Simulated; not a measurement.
**CaO (Fm-3m): Be_Ca, q = 0**

Aim: the structure, spin and electronic states of Be_Ca in CaO (Fm-3m) with charge 0. The model is a cell of 64 host atoms with 1 Ca taken out and 1 Be put in.

Calculated with an electronic-structure code; plane-wave PAW DFT, PBE; relaxation and single points of a defect supercell.

**1. Set-up**

The cell holds 64 atoms: 31 Ca, 32 O and 1 Be. Cell: a = 9.660 Å, b = 9.660 Å, c = 9.660 Å, α = 90.0°, β = 90.0°, γ = 90.0°. It derives from CaO (space group Fm-3m). Nearest the centre at fractional (0.500, 0.500, 0.500): Be57 at 0.00 Å, O31 at 2.42 Å, O61 at 2.42 Å, O53 at 2.42 Å, O63 at 2.42 Å, O62 at 2.42 Å, O46 at 2.42 Å, Ca12 at 3.42 Å.

Coordinates:

```xyz
64
Lattice="9.6604 0.0000 0.0000 0.0000 9.6604 0.0000 0.0000 0.0000 9.6604" Properties=species:S:1:pos:R:3 pbc="T T T"
Ca    0.0000    0.0000    0.0000
Ca    0.0000    2.4151    2.4151
Ca    2.4151    0.0000    2.4151
Ca    2.4151    2.4151    0.0000
O     0.0000    0.0000    2.4151
O     0.0000    2.4151    0.0000
O     2.4151    0.0000    0.0000
O     2.4151    2.4151    2.4151
Ca    0.0000    0.0000    4.8302
Ca    0.0000    2.4151    7.2453
Ca    2.4151    0.0000    7.2453
Ca    2.4151    2.4151    4.8302
O     0.0000    0.0000    7.2453
O     0.0000    2.4151    4.8302
O     2.4151    0.0000    4.8302
O     2.4151    2.4151    7.2453
Ca    0.0000    4.8302    0.0000
Ca    0.0000    7.2453    2.4151
Ca    2.4151    4.8302    2.4151
Ca    2.4151    7.2453    0.0000
O     0.0000    4.8302    2.4151
O     0.0000    7.2453    0.0000
O     2.4151    4.8302    0.0000
O     2.4151    7.2453    2.4151
Ca    0.0000    4.8302    4.8302
Ca    0.0000    7.2453    7.2453
Ca    2.4151    4.8302    7.2453
Ca    2.4151    7.2453    4.8302
O     0.0000    4.8302    7.2453
O     0.0000    7.2453    4.8302
O     2.4151    4.8302    4.8302
O     2.4151    7.2453    7.2453
Ca    4.8302    0.0000    0.0000
Ca    4.8302    2.4151    2.4151
Ca    7.2453    0.0000    2.4151
Ca    7.2453    2.4151    0.0000
O     4.8302    0.0000    2.4151
O     4.8302    2.4151    0.0000
O     7.2453    0.0000    0.0000
O     7.2453    2.4151    2.4151
Ca    4.8302    0.0000    4.8302
Ca    4.8302    2.4151    7.2453
Ca    7.2453    0.0000    7.2453
Ca    7.2453    2.4151    4.8302
O     4.8302    0.0000    7.2453
O     4.8302    2.4151    4.8302
O     7.2453    0.0000    4.8302
O     7.2453    2.4151    7.2453
Ca    4.8302    4.8302    0.0000
Ca    4.8302    7.2453    2.4151
Ca    7.2453    4.8302    2.4151
Ca    7.2453    7.2453    0.0000
O     4.8302    4.8302    2.4151
O     4.8302    7.2453    0.0000
O     7.2453    4.8302    0.0000
O     7.2453    7.2453    2.4151
Be    4.8302    4.8302    4.8302
Ca    4.8302    7.2453    7.2453
Ca    7.2453    4.8302    7.2453
Ca    7.2453    7.2453    4.8302
O     4.8302    4.8302    7.2453
O     4.8302    7.2453    4.8302
O     7.2453    4.8302    4.8302
O     7.2453    7.2453    7.2453
```

Known beforehand: the electronic dielectric constant, 3.79, and the static one, 16.74, from a response run on this crystal (DFPT, PBE) at that run's own cell.

The cell's shortest repeat is 9.7 Å.

**2. Geometry, PBE**

Random displacements of about 0.03 Å break the site symmetry at the start, so that the relaxation can reach a distorted minimum if there is one. Forces are taken at the zone centre alone.

q0.relax_smeared/input.yaml reads:

```yaml
crystal:
  lattice:
    - [4.83021057, 0.0, 0.0]
    - [0.0, 4.83021057, 0.0]
    - [0.0, 0.0, 4.83021057]
  atoms:
    - { symbol: Ca, position: [0.0, 0.0, 0.0] }
    - { symbol: Ca, position: [0.0, 0.5, 0.5] }
    - { symbol: Ca, position: [0.5, 0.0, 0.5] }
    - { symbol: Ca, position: [0.5, 0.5, 0.0] }
    - { symbol: O, position: [0.0, 0.0, 0.5] }
    - { symbol: O, position: [0.0, 0.5, 0.0] }
    - { symbol: O, position: [0.5, 0.0, 0.0] }
    - { symbol: O, position: [0.5, 0.5, 0.5] }
  supercell: [2, 2, 2]
  defects: [{ substitution: { at: 56, symbol: Be } }]
basis:
  ecutwfc: 420
  xc_grid: 2
hamiltonian:
  xc: pbe
  pseudopotentials: { kind: paw, paw: { folder: soft_1 } }
kpoints:
  mp_grid: { grid: [1, 1, 1] }
scf:
  occupations: { method: fermi_dirac, width: 0.01 }
  max_iter: 60
output:
  forces: true
  charged_corrections: { epsilon: 3.79, static_epsilon: 16.74 }
relax:
  f_tol: 0.008
  max_steps: 80
  random_displacement: { amplitude: 0.03, seed: 5 }
checkpoint:
  write: "../q0.relax_smeared.run"
  compress: false
  write_wavefunctions: true
  write_every: 100000
```

The run is started by

```sh
dft run input.yaml --threads 4 --pin off --max-ram 7536MiB --backend cpu --events-out ev --progress --plain --runs-dir out
```

Numbers of over 12 decimals in the logs are rounded to 6 here.

What it wrote:

```text
[... repeated set-up lines and file paths are left out, and long positions are rounded to six places ...]
Engine: dft, aarch64-unknown-linux-gnu
Pseudopotentials: kind: paw
Pseudopotential: Ca, paw, valence charge 10, recommended cutoff 420 eV (normal), soft_1/Ca.paw
Pseudopotential: O, paw, valence charge 6, recommended cutoff 420 eV (normal), soft_1/O.paw
Pseudopotential: Be, paw, valence charge 2, recommended cutoff 420 eV (normal), soft_1/Be.paw
Functional definition: PBE
  parameter kappa = 0.804
  parameter beta = 0.066725
  exchange = pbe_x(kappa = kappa, mu = beta*pi^2/3)
  correlation = pbe_c(beta = beta)
Crystal: 64 atoms, lattice volume = 901.547 Å³
Basis set: ecut = 420 eV, 17557 PW (Γ), exchange–correlation on 144×144×144 points (8 copies of the dense FFT grid, shifted against one another)
Bands: 316, of which v1, the nominal top of the filled ones, is band 252 counted from 1 (251 counted from 0)
Symmetry: 1 space group operations
k-points: 1
Non-local potential: Ca, projectors of the file, l = 0: 3, l = 1: 2, l = 2: 2
Non-local potential: O, projectors of the file, l = 0: 2, l = 1: 2, l = 2: 1
Non-local potential: Be, projectors of the file, l = 0: 2, l = 1: 2, l = 2: 1
PAW form: soft (Blöchl's): semilocal exchange-correlation on the pseudo side does not see the compensation charge
PAW one-centre angular grid: Ca, 110 points (default); XC on 64 Gauss nodes
PAW one-centre angular grid: O, 110 points (default); XC on 64 Gauss nodes
PAW one-centre angular grid: Be, 110 points (default); XC on 64 Gauss nodes
Initial density: superposition of atomic densities (chi_scale 0.1, normalization cell, long waves kept (reshape's long-wave potential 0.26 eV rms))
Initial wavefunctions: pseudopotential atomic-orbital guess
Functional: x = pbe(κ = 0.804, μ = 0.219515), c = pbe(β = 0.066725)
SCF iter   1: F=—  HF=-74698.279626 eV  |F-HF|=—  |Δ(HF+E_count)|=         —  Δρ=9.97e-2  dr2=9.64e1  ethr=3.10e-3  ⟨swp⟩=10.0  Hψ=1634  notcnv=0  defer=16
preconditioner: auto → Resta (q_TF=auto, 2.476 Å⁻¹)  ε∞=3.5  [insulator: Δε(μ)=1.333 eV  Ē_g=16.525 eV  σ=0.010 eV  W_gap=1.00  n_scr=250 (ndim 8)  ℏωp=26.0 eV  f_vac=0.000  D(μ)=0.00/eV (n_scr^D=0)  ε∞_Penn≈3.5]
SCF iter   2: F=—  HF=-74678.713038 eV  |F-HF|=—  |Δ(HF+E_count)|=    1.96e1  Δρ=4.69e-2  dr2=2.11e1  ethr=3.10e-3  ⟨swp⟩=4.0  Hψ=704  notcnv=0  defer=60
SCF iter   3: F=—  HF=-74675.565936 eV  |F-HF|=—  |Δ(HF+E_count)|=    3.15e0  Δρ=1.83e-2  dr2=3.82e0  ethr=3.10e-3  ⟨swp⟩=4.0  Hψ=476  notcnv=0  defer=60
SCF iter   4: F=—  HF=-74675.633961 eV  |F-HF|=—  |Δ(HF+E_count)|=   6.80e-2  Δρ=6.27e-3  dr2=3.52e-1  ethr=7.58e-4  ⟨swp⟩=6.0  Hψ=518  notcnv=0  defer=60
SCF iter   5: F=—  HF=-74675.794070 eV  |F-HF|=—  |Δ(HF+E_count)|=   1.60e-1  Δρ=3.01e-3  dr2=7.71e-2  ethr=6.97e-5  ⟨swp⟩=4.0  Hψ=492  notcnv=0  defer=60
SCF iter   6: F=—  HF=-74675.793541 eV  |F-HF|=—  |Δ(HF+E_count)|=   5.29e-4  Δρ=9.79e-4  dr2=6.90e-3  ethr=1.53e-5  ⟨swp⟩=4.0  Hψ=390  notcnv=0  defer=60
SCF iter   7: F=—  HF=-74675.796641 eV  |F-HF|=—  |Δ(HF+E_count)|=   3.10e-3  Δρ=2.05e-4  dr2=2.68e-4  ethr=1.37e-6  ⟨swp⟩=3.0  Hψ=389  notcnv=0  defer=60
SCF iter   8: F=—  HF=-74675.798653 eV  |F-HF|=—  |Δ(HF+E_count)|=   2.01e-3  Δρ=1.03e-4  dr2=7.59e-5  ethr=5.31e-8  ⟨swp⟩=2.0  Hψ=564  notcnv=0  defer=60
SCF iter   9: F=—  HF=-74675.798661 eV  |F-HF|=—  |Δ(HF+E_count)|=   7.80e-6  Δρ=4.25e-5  dr2=1.28e-5  ethr=1.51e-8  ⟨swp⟩=2.0  Hψ=384  notcnv=0  defer=60
SCF iter  10: F=-74675.798663 eV  HF=-74675.798662 eV  |F-HF|=5.48e-7  |Δ(HF+E_count)|=   1.53e-6  Δρ=8.16e-6  dr2=3.97e-7  ethr=3.17e-10  ⟨swp⟩=2.0  Hψ=956  notcnv=0
SCF 1 converged in 10 iterations: F = -74675.798663 eV  dr2 = 3.97e-7
  greatest PAW one-centre occupation: 0.995 electrons in one spin orbital (limit 2), on the Ca atom at site 49 (counted from 0), in its partial waves of l = 0
relax step   1: F+E_penalty+E_count = -74675.79866264 eV  Δ(F+E_penalty+E_count) = +0.000e0 eV  max|allowed force component| = 8.163e-1 eV/Å  Δτ_max = 0.0000 Å  (10 SCF iters, dr2 threshold 1.60e-6 eV, accepted)
[... the SCF cycles and remarks between the steps are left out from here to the last step ...]
relax step   2: F+E_penalty+E_count = -74676.04708018 eV  Δ(F+E_penalty+E_count) = -2.484e-1 eV  max|allowed force component| = 5.336e-1 eV/Å  Δτ_max = 0.1488 Å  (7 SCF iters, dr2 threshold 4.17e-5 eV, accepted)
relax step   3: F+E_penalty+E_count = -74676.47916168 eV  Δ(F+E_penalty+E_count) = -4.321e-1 eV  max|allowed force component| = 6.228e-1 eV/Å  Δτ_max = 0.1129 Å  (7 SCF iters, dr2 threshold 1.78e-5 eV, accepted)
relax step   4: F+E_penalty+E_count = -74676.80933762 eV  Δ(F+E_penalty+E_count) = -3.302e-1 eV  max|allowed force component| = 9.006e-1 eV/Å  Δτ_max = 0.1947 Å  (5 SCF iters, dr2 threshold 1.00e-4 eV, accepted)
relax step   5: F+E_penalty+E_count = -74677.27861573 eV  Δ(F+E_penalty+E_count) = -4.693e-1 eV  max|allowed force component| = 1.082e0 eV/Å  Δτ_max = 0.1952 Å  (6 SCF iters, dr2 threshold 1.00e-4 eV, accepted)
relax step   6: F+E_penalty+E_count = -74677.80439397 eV  Δ(F+E_penalty+E_count) = -5.258e-1 eV  max|allowed force component| = 8.024e-1 eV/Å  Δτ_max = 0.1954 Å  (6 SCF iters, dr2 threshold 1.00e-4 eV, accepted)
relax step   7: F+E_penalty+E_count = -74678.11901378 eV  Δ(F+E_penalty+E_count) = -3.146e-1 eV  max|allowed force component| = 7.200e-1 eV/Å  Δτ_max = 0.2000 Å  (6 SCF iters, dr2 threshold 1.00e-4 eV, accepted)
relax step   8: F+E_penalty+E_count = -74678.39035859 eV  Δ(F+E_penalty+E_count) = -2.713e-1 eV  max|allowed force component| = 8.830e-1 eV/Å  Δτ_max = 0.1953 Å  (6 SCF iters, dr2 threshold 1.00e-4 eV, accepted)
relax step   9: F+E_penalty+E_count = -74678.69083326 eV  Δ(F+E_penalty+E_count) = -3.005e-1 eV  max|allowed force component| = 9.104e-2 eV/Å  Δτ_max = 0.2000 Å  (5 SCF iters, dr2 threshold 1.00e-4 eV, accepted)
relax step  10: F+E_penalty+E_count = -74678.69400501 eV  Δ(F+E_penalty+E_count) = -3.172e-3 eV  max|allowed force component| = 1.050e-2 eV/Å  Δτ_max = 0.0129 Å  (6 SCF iters, dr2 threshold 5.18e-7 eV, accepted)
SCF iter   1: F=—  HF=-74678.693380 eV  |F-HF|=—  |Δ(HF+E_count)|=         —  Δρ=8.71e-5  dr2=8.39e-5  ethr=8.33e-8  ⟨swp⟩=5.0  Hψ=769  notcnv=0  defer=60
SCF iter   2: F=—  HF=-74678.692268 eV  |F-HF|=—  |Δ(HF+E_count)|=   1.11e-3  Δρ=4.22e-5  dr2=1.70e-5  ethr=1.66e-8  ⟨swp⟩=2.0  Hψ=616  notcnv=0  defer=60
SCF iter   3: F=—  HF=-74678.694079 eV  |F-HF|=—  |Δ(HF+E_count)|=   1.81e-3  Δρ=2.62e-5  dr2=5.46e-6  ethr=3.37e-9  ⟨swp⟩=2.0  Hψ=473  notcnv=0  defer=60
SCF iter   4: F=—  HF=-74678.694078 eV  |F-HF|=—  |Δ(HF+E_count)|=   1.04e-6  Δρ=5.82e-6  dr2=2.61e-7  ethr=1.08e-9  ⟨swp⟩=2.0  Hψ=380  notcnv=0  defer=60
SCF iter   5: F=-74678.694078 eV  HF=-74678.694078 eV  |F-HF|=5.50e-9  |Δ(HF+E_count)|=   2.18e-8  Δρ=1.64e-6  dr2=2.23e-8  ethr=1.27e-11  ⟨swp⟩=4.0  Hψ=910  notcnv=0
SCF 11 converged in 5 iterations: F = -74678.694078 eV  dr2 = 2.23e-8
relax step  11: F+E_penalty+E_count = -74678.69407760 eV  Δ(F+E_penalty+E_count) = -7.259e-5 eV  max|allowed force component| = 1.436e-3 eV/Å  Δτ_max = 0.0013 Å  (5 SCF iters, accepted)
NSCF: frozen V_eff on 1 k-points
the band table was solved once a step of the walk had ended and its energy, with any forces and stress, was formed, with the checks that follow a solve (1361 applications of the Hamiltonian). They found nothing against the state; [...]
SCF converged after 5 iterations
Free energy (F): -74678.694078 eV
Harris-Foulkes:  -74678.694078 eV  (|F-HF|=5.50e-9)
Internal energy: -74678.694078 eV  (E = F + TS)
E sigma→0 (E₀):  -74678.694078 eV
Fermi energy:    9.200899 eV
--- Per-component energies (eV) ---
  E_band       = -3311.336276
  E_kinetic    = 13366.624480
  E_local      = -28891.971025  (includes V_loc(G=0)·N_el)
  E_nonlocal   = 4472.382714
  E_hartree    = 9652.327911
  E_xc         = -6340.731751
  E_vxc        = -7951.273910  (∫ρ·V_xc dr)
  E_paw        = -32082.250318  (= ΣΔE_a)
  E_vpaw       = -3611.783865  (= ΣTr[D̂ρ^β])
  E_aug_tail   = 0.024058  (compensation charges beyond the density's cutoff)
  E_ewald      = -34855.100147
  E_smearing   = -0.000000  (= −TS)
  E_closure    = 0.000000  (closes the sum)
  Σ components = -74678.694078   (vs F -74678.694078, Δ=0.00e0)
--- Forces (eV/Å), atoms counted from 1 ---
  atom   1  Ca     0.00022231     0.00007337    -0.00021247
  atom   2  Ca     0.00043589     0.00004306     0.00034257
  [... 9 atoms left out ...]
  atom  12  Ca    -0.00001873    -0.00032008    -0.00106447
  [... 6 atoms left out ...]
  atom  19  Ca     0.00028490    -0.00070014     0.00101412
  [... 11 atoms left out ...]
  atom  31  O     -0.00143429     0.00042366    -0.00039443
  [... 2 atoms left out ...]
  atom  34  Ca    -0.00068320     0.00001670     0.00094530
  [... 11 atoms left out ...]
  atom  46  O      0.00052809    -0.00112665    -0.00038603
  [... 6 atoms left out ...]
  atom  53  O      0.00062219     0.00049881    -0.00056738
  [... 3 atoms left out ...]
  atom  57  Be     0.00066967     0.00093371    -0.00094974
  [... 3 atoms left out ...]
  atom  61  O      0.00046109     0.00047907     0.00128700
  atom  62  O      0.00061594     0.00029833    -0.00054730
  atom  63  O      0.00028795     0.00046786    -0.00051884
  [... 1 atom left out ...]
  max |Σ_I F_I| component: 2.41e-4 eV/Å
--- Band table (eV) ---
  k-point 0: bands = ["-30.4627", "-30.4419", "-30.4418", "-30.4199", [... 308 left out ...] "15.0216", "15.0253", "15.0261", "15.0261"]
--- Relaxed structure (11 steps of the walk, 11 accepted, 0 SCFs on fresh bases) ---
  F+E_penalty+E_count = -74678.69407760 eV   max|allowed force component| = 1.436e-3 eV/Å
  atoms:
    - { symbol: Ca, position: [-0.001035, -0.001120, 0.000833] }
    - { symbol: Ca, position: [-0.000509, 0.251672, 0.249964] }
    [... 9 atoms left out ...]
    - { symbol: Ca, position: [0.243432, 0.243350, 0.500098] }
    [... 6 atoms left out ...]
    - { symbol: Ca, position: [0.259958, 0.499198, 0.251277] }
    [... 11 atoms left out ...]
    - { symbol: O, position: [0.288129, 0.490597, 0.509112] }
    [... 2 atoms left out ...]
    - { symbol: Ca, position: [0.499284, 0.259874, 0.251278] }
    [... 11 atoms left out ...]
    - { symbol: O, position: [0.490687, 0.288026, 0.509114] }
    [... 6 atoms left out ...]
    - { symbol: O, position: [0.502935, 0.502847, 0.224736] }
    [... 3 atoms left out ...]
    - { symbol: Be, position: [0.440096, 0.439998, 0.559710] }
    [... 3 atoms left out ...]
    - { symbol: O, position: [0.490689, 0.490594, 0.711679] }
    - { symbol: O, position: [0.502933, 0.774982, 0.496863] }
    - { symbol: O, position: [0.775064, 0.502848, 0.496862] }
    [... 1 atom left out ...]
```

Run time: 77 s. Hardware: 4 threads of Arm Neoverse V1, shared host; peak memory 1.2 GiB.

The steps of the relaxation:

```
step  energy less that of the first step (eV)  largest force component (eV/Å)
   1                                   0.0000                          0.8163
   2                                  -0.2484                          0.5336
   3                                  -0.6805                          0.6228
   4                                  -1.0107                          0.9006
   5                                  -1.4800                          1.0818
   6                                  -2.0057                          0.8024
   7                                  -2.3204                          0.7200
   8                                  -2.5917                          0.8830
   9                                  -2.8922                          0.0910
  10                                  -2.8953                          0.0105
  11                                  -2.8954                          0.0014
```

The atoms that moved most (Å, from the sites as typed, ahead of the random displacement, the mean shift of all atoms taken out):

```csv
atom,dx,dy,dz,length
Be57,-0.580,-0.580,0.580,1.004
O31,0.367,-0.091,0.091,0.389
O61,-0.091,-0.091,-0.367,0.389
O46,-0.091,0.367,0.091,0.389
O62,0.027,0.241,-0.027,0.244
O63,0.241,0.027,-0.027,0.244
O53,0.027,0.027,-0.241,0.244
Ca34,-0.008,0.095,0.015,0.097
```

The largest force component ends at 0.0014 eV/Å, within the tolerance of 0.008 eV/Å. The energy fell by 2.90 eV, counted from the randomly displaced start.

Neighbours of Be57 at the end:

```
atom  distance (Å)
 O61         1.623
 O31         1.623
 O46         1.623
Ca12         2.748
Ca42         2.748
Ca27         2.748
 O16         3.212
 O63         3.348
 O53         3.348
 O62         3.348
```

(Part 1 of 2 ends here.)

[Logs are printed without paths, hosts, clocks, repeated set-up lines and the standing remarks that a program may print on its own settings, such as how far it seeks lower states.]

[Hosts, paths, dates, database ids (printed as entryN), source tags and the programs' standing remarks are cut or masked in the printed files.]

[A defect's name tells the site on which it was built; relaxed atoms can leave that site.]

[For some hosts the program warned that the k-mesh of the response run may be too coarse for force constants and the static dielectric constant; such warnings are not shown here.]
